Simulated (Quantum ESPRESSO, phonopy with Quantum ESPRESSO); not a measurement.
# BP (F-43m): phonons against volume, part 7 of 9

Aim: how the vibrations of BP shift with volume, and the expansion that follows.

Experimental results on record:
- volume expansion coefficient 9.6 1e-6/K near room temperature (given in “Thermal expansion coefficients of high thermal conducting BAs and BP materials (three times its linear coefficient)”, 2019, arxiv:1906.04101)

Quantum ESPRESSO 7.5; DFT LDA, scalar-relativistic, plane waves, GBRV ultrasoft pseudopotentials.

So far. Step 13 (Self-consistent run, V/V0 0.985): The run ends at a pressure of 2.71 GPa. Step 14 (Born charges and dielectric tensor): The Born charges sum to zero within 0.0031 e; the rest is removed before use. Acoustic frequencies in this log differ from zero by the error of the sum rule, which ph.x does not impose.

## 15. A displaced supercell

One atom (for the harmonic constants) or a pair of atoms (for the cubic ones) is moved by a few hundredths of an ångström; the forces on all atoms give a column of force constants. The threshold is tight because the forces are small.

System of this step: BP. The cell holds 54 atoms: 27 B and 27 P. Its edges and angles: a = 9.484 Å, b = 9.484 Å, c = 9.484 Å, α = 60.0°, β = 60.0°, γ = 60.0°. It derives from BP, repeated 3×3×3.

disp-00001.in

```
 &control
    calculation='scf',
    prefix='x',
    outdir='./tmp',
    pseudo_dir='./pseudo',
    tprnfor=.true.,
    disk_io='none',
 /
 &system
    ibrav=0,
    nat=54,
    ntyp=2,
    ecutwfc=40.0,
    ecutrho=240.0,
    occupations='fixed',
    nbnd=110,
 /
 &electrons
    conv_thr=1.0d-11,
    mixing_beta=0.7,
    electron_maxstep=100,
 /
ATOMIC_SPECIES
 B      10.8100  B.upf
 P      30.9738  P.upf
CELL_PARAMETERS angstrom
     0.000000000    6.706019452    6.706019452
     6.706019452    0.000000000    6.706019452
     6.706019452    6.706019452    0.000000000
ATOMIC_POSITIONS crystal
 B      0.002108872   0.000000000   0.000000000
 B      0.333333333   0.000000000   0.000000000
 B      0.666666667   0.000000000   0.000000000
 B      0.000000000   0.333333333   0.000000000
 B      0.333333333   0.333333333   0.000000000
 B      0.666666667   0.333333333   0.000000000
 B      0.000000000   0.666666667   0.000000000
 B      0.333333333   0.666666667   0.000000000
 B      0.666666667   0.666666667   0.000000000
 B      0.000000000   0.000000000   0.333333333
 B      0.333333333   0.000000000   0.333333333
 B      0.666666667   0.000000000   0.333333333
 B      0.000000000   0.333333333   0.333333333
 B      0.333333333   0.333333333   0.333333333
 B      0.666666667   0.333333333   0.333333333
 B      0.000000000   0.666666667   0.333333333
 B      0.333333333   0.666666667   0.333333333
 B      0.666666667   0.666666667   0.333333333
 B      0.000000000   0.000000000   0.666666667
 B      0.333333333   0.000000000   0.666666667
 B      0.666666667   0.000000000   0.666666667
 B      0.000000000   0.333333333   0.666666667
 B      0.333333333   0.333333333   0.666666667
 B      0.666666667   0.333333333   0.666666667
 B      0.000000000   0.666666667   0.666666667
 B      0.333333333   0.666666667   0.666666667
 B      0.666666667   0.666666667   0.666666667
 P      0.083333333   0.083333333   0.083333333
 P      0.416666667   0.083333333   0.083333333
 P      0.750000000   0.083333333   0.083333333
 P      0.083333333   0.416666667   0.083333333
 P      0.416666667   0.416666667   0.083333333
 P      0.750000000   0.416666667   0.083333333
 P      0.083333333   0.750000000   0.083333333
 P      0.416666667   0.750000000   0.083333333
 P      0.750000000   0.750000000   0.083333333
 P      0.083333333   0.083333333   0.416666667
 P      0.416666667   0.083333333   0.416666667
 P      0.750000000   0.083333333   0.416666667
 P      0.083333333   0.416666667   0.416666667
 P      0.416666667   0.416666667   0.416666667
 P      0.750000000   0.416666667   0.416666667
 P      0.083333333   0.750000000   0.416666667
 P      0.416666667   0.750000000   0.416666667
 P      0.750000000   0.750000000   0.416666667
 P      0.083333333   0.083333333   0.750000000
 P      0.416666667   0.083333333   0.750000000
 P      0.750000000   0.083333333   0.750000000
 P      0.083333333   0.416666667   0.750000000
 P      0.416666667   0.416666667   0.750000000
 P      0.750000000   0.416666667   0.750000000
 P      0.083333333   0.750000000   0.750000000
 P      0.416666667   0.750000000   0.750000000
 P      0.750000000   0.750000000   0.750000000
K_POINTS automatic
 3 3 3 0 0 0
```

The run is started by

```
$ OMP_NUM_THREADS=1 mpirun -n 4 pw.x -nk 4 -in disp-00001.in > disp-00001.out
```

What it wrote:

```text
[banner, memory and clock lines left out]
Program PWSCF v.7.5

     Message from routine setup:
     using ibrav=0 with symmetry is DISCOURAGED, use correct ibrav instead

     G-vector sticks info

     bravais-lattice index     =            0
     lattice parameter (alat)  =      17.9217  a.u.
     unit-cell volume          =    4070.2494 (a.u.)^3
     number of atoms/cell      =           54
     number of atomic types    =            2
     number of electrons       =       216.00
[...]
atom    1 type  1   force =    -0.00045256   -0.01158394   -0.01158394
     atom    2 type  1   force =     0.00030900    0.00043147    0.00043147
     atom    3 type  1   force =    -0.00030664    0.00041432    0.00041432
[...]
atom   53 type  2   force =     0.00009646   -0.00002434   -0.00002434
     atom   54 type  2   force =     0.00000011   -0.00002245   -0.00002245

     Total force =     0.019231     Total SCF correction =     0.000002
     Message from routine punch:
     Nothing written, as per user request (disk_io='none')
[key lines of the parts left out:]
!    total energy              =    -594.27354626 Ry
convergence has been achieved in  17 iterations
```

Run time: 5.7 min. Hardware: 4 MPI ranks of Intel Xeon 6975P-C (Granite Rapids), shared host.

## 16. Lattice dynamics at this volume, V/V0 0.985

This step: DFT LDA, scalar-relativistic, plane waves, GBRV ultrasoft pseudopotentials (phonopy with Quantum ESPRESSO 4.10.0 / 7.5).

It took 5.8 min on 8 threads.

Phonopy, LO-TO term from ph.x's tensors. Phonon branches along the path, in cm⁻¹:

```
    point  branch 1  branch 2  branch 3  branch 4  branch 5  branch 6
        Γ         0         0         0       833       833       841
  halfway       238       238       375       787       787       838
        X       309       309       539       733       733       814
  halfway       308       341       525       725       736       816
        U       302       404       487       710       746       820
jump to K       302       404       487       710       746       820
  halfway       211       274       381       790       801       821
        Γ         0         0         0       833       833       841
  halfway       175       175       360       811       811       823
        L       223       223       521       788       792       792
  halfway       281       350       491       730       768       818
        W       355       402       463       712       738       818
  halfway       332       346       511       723       736       816
        X       309       309       539       733       733       814
```

The phonon branches as a text plot (rows in cm⁻¹):

```
    824 |**************************************     *************
    789 |    ***              ***            *********
    754 |       *****   ********                    *********
    719 |            *********                        ***********
    684 |
    649 |
    614 |
    579 |
    544 |          ****                                        **
    509 |         *    ***                      ******       **
    474 |                 *                    *      *******
    439 |       **         *****             **
    403 |                ** **                          ****
    368 |     **        *       *           *          *  ***
    333 |             **      **                      * **  ****
    298 |    *    **********     **        *         ***        *
    263 |       **          *****                   **
    228 |     **                *****          ******
    193 |  ***                           **  **
    158 |                        ****      **
    123 |  **                      ***
     88 | *                          *  ***
     53 | *                          *  *
     18 |*                            **
         Γ           X  U|K            Γ         L        W     X
```

No mode is imaginary beyond numerical noise along the path. The highest zone-centre mode (no LO–TO term) moved by +1.5 % for a volume change of -1.5 %.

The time given is that of the 2 pw.x runs on displaced cells behind this step.

## 17. Ground state at this cell, V/V0 1.03

A tight ground state at this cell gives the energy of this member; its pressure is the stress at this cutoff, which can carry an offset from the finite basis.

This step: DFT LDA, scalar-relativistic, plane waves, GBRV ultrasoft pseudopotentials (Quantum ESPRESSO 7.5).

System of this step: BP. It takes space group F-43m (No. 216, cubic). The conventional cell has a = 4.538 Å, b = 4.538 Å, c = 4.538 Å, α = 90.00°, β = 90.00°, γ = 90.00°. Nearest to B lie 4 P at 1.96 Å. Nearest to P lie 4 B at 1.96 Å. Farther neighbours are not listed.

scf.in

```
 &control
    calculation='scf',
    prefix='x',
    outdir='./tmp',
    pseudo_dir='./pseudo',
    tprnfor=.true.,
    tstress=.true.,
 /
 &system
    ibrav=0,
    nat=2,
    ntyp=2,
    ecutwfc=40.0,
    ecutrho=240.0,
    occupations='fixed',
    nbnd=6,
 /
 &electrons
    conv_thr=1.0d-12,
    mixing_beta=0.7,
    electron_maxstep=100,
 /
ATOMIC_SPECIES
 B      10.8100  B.upf
 P      30.9738  P.upf
CELL_PARAMETERS angstrom
     0.000000000    2.268874908    2.268874908
     2.268874908    0.000000000    2.268874908
     2.268874908    2.268874908    0.000000000
ATOMIC_POSITIONS crystal
 B      0.000000000   0.000000000   0.000000000
 P      0.250000000   0.250000000   0.250000000
K_POINTS automatic
 12 12 12 0 0 0
```

The run is started by

```
$ OMP_NUM_THREADS=1 mpirun -n 8 pw.x -nk 8 -in scf.in > scf.out
```

What it wrote:

```text
[banner, memory and clock lines left out]
Program PWSCF v.7.5

     Message from routine setup:
     using ibrav=0 with symmetry is DISCOURAGED, use correct ibrav instead

     G-vector sticks info

     bravais-lattice index     =            0
     lattice parameter (alat)  =       6.0635  a.u.
     unit-cell volume          =     157.6370 (a.u.)^3
     number of atoms/cell      =            2
     number of atomic types    =            2
     number of electrons       =         8.00
[...]
atom    2 type  2   force =     0.00000000    0.00000000   -0.00000000

     Total force =     0.000000     Total SCF correction =     0.000000

     Computing stress (Cartesian axis) and pressure

          total   stress  (Ry/bohr**3)                   (kbar)     P=      -49.09
[...]
-0.00000000  -0.00033368   0.00000000           -0.00      -49.09        0.00
  -0.00000000   0.00000000  -0.00033368           -0.00        0.00      -49.09

     XML data file, charge density, pseudopotentials, collected wavefunctions
[key lines of the parts left out:]
!    total energy              =     -22.00964348 Ry
convergence has been achieved in  15 iterations
```

The job ended after 1.8 s (8 MPI ranks).

The run ends at a pressure of -4.91 GPa.

## 18. Zone-centre response

In a polar crystal the Born charges and ε∞ give the long-range dipole term that a finite supercell misses. They are those of this k-mesh and were not tested on a denser one; where the gap is small they converge slowly, and the LO modes with them.

ph.in

```
phonons
 &inputph
    prefix='x',
    outdir='./tmp',
    fildyn='x.dyn',
    tr2_ph=1.0d-18,
    epsil=.true.,
 /
0.000000000 0.000000000 0.000000000
```

scf.in is that of step 17.

The run is started by

```
$ OMP_NUM_THREADS=1 mpirun -n 8 ph.x -nk 8 -in ph.in > ph.out
```

What it wrote:

```text
[banner, memory and clock lines left out]
Program PHONON v.7.5

     ./tmp/x.save/

     IMPORTANT: XC functional enforced from input :
     Exchange-correlation= PZ
                           (   1   1   0   0   0   0   0)
     Any further DFT definition will be discarded
     Please, verify this is what you really want

     G-vector sticks info

     Reading collected, re-writing distributed wavefunctions in ./tmp/

     Number and degeneracy of irreps per q-point
       N         xq(1)         xq(2)         xq(3)   N irreps
[...]
freq (    1) =      -0.270349 [THz] =      -9.017866 [cm-1]
     freq (    2) =      -0.270349 [THz] =      -9.017866 [cm-1]
     freq (    3) =      -0.270349 [THz] =      -9.017866 [cm-1]
     freq (    4) =      23.868990 [THz] =     796.183796 [cm-1]
     freq (    5) =      23.868990 [THz] =     796.183796 [cm-1]
     freq (    6) =      23.868990 [THz] =     796.183796 [cm-1]
 **************************************************************************

     Mode symmetry, T_d (-43m)  point group:

     freq (   1-   3) =         -9.0  [cm-1]   --> T_2  G_15 P_4   I+R
     freq (   4-   6) =        796.2  [cm-1]   --> T_2  G_15 P_4   I+R
```

Run time: 9.4 s. Hardware: 8 MPI ranks; 73 s of CPU time.

ε∞:

```
9.23 0.00 0.00
0.00 9.23 0.00
0.00 0.00 9.23
```

The Born charges sum to zero within 0.0029 e; the rest is removed before use. Acoustic frequencies in this log differ from zero by the error of the sum rule, which ph.x does not impose.

## 19. A displaced supercell

One atom (for the harmonic constants) or a pair of atoms (for the cubic ones) is moved by a few hundredths of an ångström; the forces on all atoms give a column of force constants. The threshold is tight because the forces are small.

System of this step: BP. The cell holds 54 atoms: 27 B and 27 P. Cell: a = 9.626 Å, b = 9.626 Å, c = 9.626 Å, α = 60.0°, β = 60.0°, γ = 60.0°. It derives from BP, repeated 3×3×3.

disp-00001.in, as its differences from that of step 15:

```diff
@@ -26,7 +26,7 @@
 CELL_PARAMETERS angstrom
-     0.000000000    6.706019452    6.706019452
-     6.706019452    0.000000000    6.706019452
-     6.706019452    6.706019452    0.000000000
+     0.000000000    6.806624725    6.806624725
+     6.806624725    0.000000000    6.806624725
+     6.806624725    6.806624725    0.000000000
 ATOMIC_POSITIONS crystal
- B      0.002108872   0.000000000   0.000000000
+ B      0.002077702   0.000000000   0.000000000
  B      0.333333333   0.000000000   0.000000000
```

The run is started by

```
$ OMP_NUM_THREADS=1 mpirun -n 4 pw.x -nk 4 -in disp-00001.in > disp-00001.out
```

What it wrote:

```text
[banner, memory and clock lines left out]
Program PWSCF v.7.5

     Message from routine setup:
     using ibrav=0 with symmetry is DISCOURAGED, use correct ibrav instead

     G-vector sticks info

     bravais-lattice index     =            0
     lattice parameter (alat)  =      18.1905  a.u.
     unit-cell volume          =    4256.1999 (a.u.)^3
     number of atoms/cell      =           54
     number of atomic types    =            2
     number of electrons       =       216.00
[...]
atom    1 type  1   force =    -0.00039827   -0.01043868   -0.01043868
     atom    2 type  1   force =     0.00028075    0.00038036    0.00038036
     atom    3 type  1   force =    -0.00027788    0.00036449    0.00036449
[...]
atom   53 type  2   force =     0.00008732   -0.00002106   -0.00002106
     atom   54 type  2   force =     0.00000009   -0.00002202   -0.00002202

     Total force =     0.017222     Total SCF correction =     0.000003
     Message from routine punch:
     Nothing written, as per user request (disk_io='none')
[key lines of the parts left out:]
!    total energy              =    -594.25852414 Ry
convergence has been achieved in  16 iterations
```

Elapsed: 5.9 min, on 4 MPI ranks; 24 min of CPU time.

## 20. Lattice dynamics at this volume, V/V0 1.03

This step: DFT LDA, scalar-relativistic, plane waves, GBRV ultrasoft pseudopotentials (phonopy with Quantum ESPRESSO 4.10.0 / 7.5).

It took 6.2 min on 8 threads; 49 min of CPU time.

No mode is imaginary beyond numerical noise along the path. The highest zone-centre mode (no LO–TO term) moved by -2.9 % for a volume change of +3.0 %.

The time given is that of the 2 pw.x runs on displaced cells behind this step.

## 21. Ground state at this cell, V/V0 0.97

A tight ground state at this cell gives the energy of this member; its pressure is the stress at this cutoff, which can carry an offset from the finite basis.

This step: DFT LDA, scalar-relativistic, plane waves, GBRV ultrasoft pseudopotentials (Quantum ESPRESSO 7.5).

System of this step: BP. It takes space group F-43m (No. 216, cubic). Conventional cell: a = 4.448 Å, b = 4.448 Å, c = 4.448 Å, α = 90.00°, β = 90.00°, γ = 90.00°. Nearest to B lie 4 P at 1.93 Å. Nearest to P lie 4 B at 1.93 Å. Farther neighbours are not listed.

scf.in, as its differences from that of step 18:

```diff
@@ -26,5 +26,5 @@
 CELL_PARAMETERS angstrom
-     0.000000000    2.268874908    2.268874908
-     2.268874908    0.000000000    2.268874908
-     2.268874908    2.268874908    0.000000000
+     0.000000000    2.223934824    2.223934824
+     2.223934824    0.000000000    2.223934824
+     2.223934824    2.223934824    0.000000000
 ATOMIC_POSITIONS crystal
```

The run is started by

```
$ OMP_NUM_THREADS=1 mpirun -n 8 pw.x -nk 8 -in scf.in > scf.out
```

What it wrote:

```text
[banner, memory and clock lines left out]
Program PWSCF v.7.5

     Message from routine setup:
     using ibrav=0 with symmetry is DISCOURAGED, use correct ibrav instead

     G-vector sticks info

     bravais-lattice index     =            0
     lattice parameter (alat)  =       5.9434  a.u.
     unit-cell volume          =     148.4543 (a.u.)^3
     number of atoms/cell      =            2
     number of atomic types    =            2
     number of electrons       =         8.00
[...]
atom    2 type  2   force =     0.00000000    0.00000000   -0.00000000

     Total force =     0.000000     Total SCF correction =     0.000000

     Computing stress (Cartesian axis) and pressure

          total   stress  (Ry/bohr**3)                   (kbar)     P=       56.35
[...]
-0.00000000   0.00038304  -0.00000000           -0.00       56.35       -0.00
  -0.00000000  -0.00000000   0.00038304           -0.00       -0.00       56.35

     XML data file, charge density, pseudopotentials, collected wavefunctions
[key lines of the parts left out:]
!    total energy              =     -22.00954595 Ry
convergence has been achieved in  15 iterations
```

It took 2 s on 8 MPI ranks.

The run ends at a pressure of 5.64 GPa.

## 22. Born charges and dielectric tensor

In a polar crystal the Born charges and ε∞ give the long-range dipole term that a finite supercell misses. They are those of this k-mesh and were not tested on a denser one; where the gap is small they converge slowly, and the LO modes with them.

ph.in is that of step 18.

scf.in is that of step 21.

The run is started by

```
$ OMP_NUM_THREADS=1 mpirun -n 8 ph.x -nk 8 -in ph.in > ph.out
```

What it wrote:

```text
[banner, memory and clock lines left out]
Program PHONON v.7.5

     ./tmp/x.save/

     IMPORTANT: XC functional enforced from input :
     Exchange-correlation= PZ
                           (   1   1   0   0   0   0   0)
     Any further DFT definition will be discarded
     Please, verify this is what you really want

     G-vector sticks info

     Reading collected, re-writing distributed wavefunctions in ./tmp/

     Number and degeneracy of irreps per q-point
       N         xq(1)         xq(2)         xq(3)   N irreps
[...]
freq (    1) =      -0.206809 [THz] =      -6.898418 [cm-1]
     freq (    2) =      -0.206809 [THz] =      -6.898418 [cm-1]
     freq (    3) =      -0.206809 [THz] =      -6.898418 [cm-1]
     freq (    4) =      25.359076 [THz] =     845.887737 [cm-1]
     freq (    5) =      25.359076 [THz] =     845.887737 [cm-1]
     freq (    6) =      25.359076 [THz] =     845.887737 [cm-1]
 **************************************************************************

     Mode symmetry, T_d (-43m)  point group:

     freq (   1-   3) =         -6.9  [cm-1]   --> T_2  G_15 P_4   I+R
     freq (   4-   6) =        845.9  [cm-1]   --> T_2  G_15 P_4   I+R
```

Run time: 9.7 s. Hardware: 8 MPI ranks.

The Born charges sum to zero within 0.0031 e; the rest is removed before use. Acoustic frequencies in this log differ from zero by the error of the sum rule, which ph.x does not impose.

(Continued in part 8 of 9.)

[Logs are printed without paths, hosts, clocks, repeated set-up lines and the standing remarks that a program may print on its own settings, such as how far it seeks lower states.]

[Hosts, paths, dates, database ids (printed as entryN), source tags and the programs' standing remarks are cut or masked in the printed files.]

[A step with changed settings may run another functional than the one named; its input shows which.]

[Of the runs on displaced cells, only some may be shown.]
